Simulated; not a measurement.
System: GdGe2Os2, space group I4/mmm.

```xyz
10
Lattice="-4.2540 4.2540 10.0865 0.0000 0.0000 10.0865 0.0000 4.2540 0.0000" Properties=species:S:1:pos:R:3 pbc="T T T"
Gd    0.0000    0.0000    0.0000
Gd   -2.1270    2.1270    5.0432
Os   -2.1270    4.2540   12.6081
Os    0.0000    2.1270    7.5648
Os    0.0000    2.1270    2.5216
Os   -2.1270    4.2540    7.5648
Ge    0.0000    0.0000    6.3223
Ge   -2.1270    2.1270   11.3656
Ge    0.0000    0.0000    3.7641
Ge   -2.1270    2.1270    8.8073
```

Level of theory: PBE with U = 6 eV on Gd f; plane-wave spin-polarised DFT, collinear, default PAW files, self-consistent single point. Settings: cutoff 420 eV, 7×14×14 k-mesh, Fermi-Dirac occupations, smearing width 0.05 eV, search for lower states off, initial order antiferro q=(1/2,1/2,1/2) +-, supercell matrix ([2, 0, 0], [1, 1, 0], [1, 0, 1]), start orbitals atoms, starting moments 7 -7 0 0 0 0 0 0 0 0 μB. Functional: PBE with U = 6 eV on Gd f. The program's own search for lower states was off in the run that this rests on. The 4f shell is half filled, so it carries no orbital moment to first order.

Q: Predict the site moment.

By Hund's rule a half-filled 4f shell holds seven parallel spins, so Gd carries about 7 μB. Opposed moments of equal size cancel, so the cell has no net moment. Symmetry leaves 3 kinds of site among the 10 atoms, and equivalent atoms carry values of equal size. Of the site moment by atom, the largest in size is 7.08 μB, on Gd1.

Site moment by atom:

```csv
atom,site moment (μB)
Gd1,7.08
Gd2,-7.08
Os3,0.00
Os4,0.00
Os5,0.00
Os6,0.00
Ge7,0.01
Ge8,-0.01
Ge9,0.01
Ge10,-0.01
```

Cost of the run (SCF, PBE+U, spin-polarised, GdGe2Os2, 10 atoms, k-mesh 7×14×14, cutoff 420 eV): 2.4 min of wall time on 2 threads of Arm Neoverse V2, shared host.

[Logs and program files are shortened in this print: banners, set-up blocks, solver, clock and traceback lines can be left out without a mark of their own.]

[Logs are printed without paths, hosts, clocks, repeated set-up lines and the standing remarks that a program may print on its own settings, such as how far it seeks lower states.]

[Hosts, paths, dates, database ids (printed as entryN), source tags and the programs' standing remarks are cut or masked in the printed files.]

[Where a cell is said to come from a database of computed structures, the database is the Materials Project.]
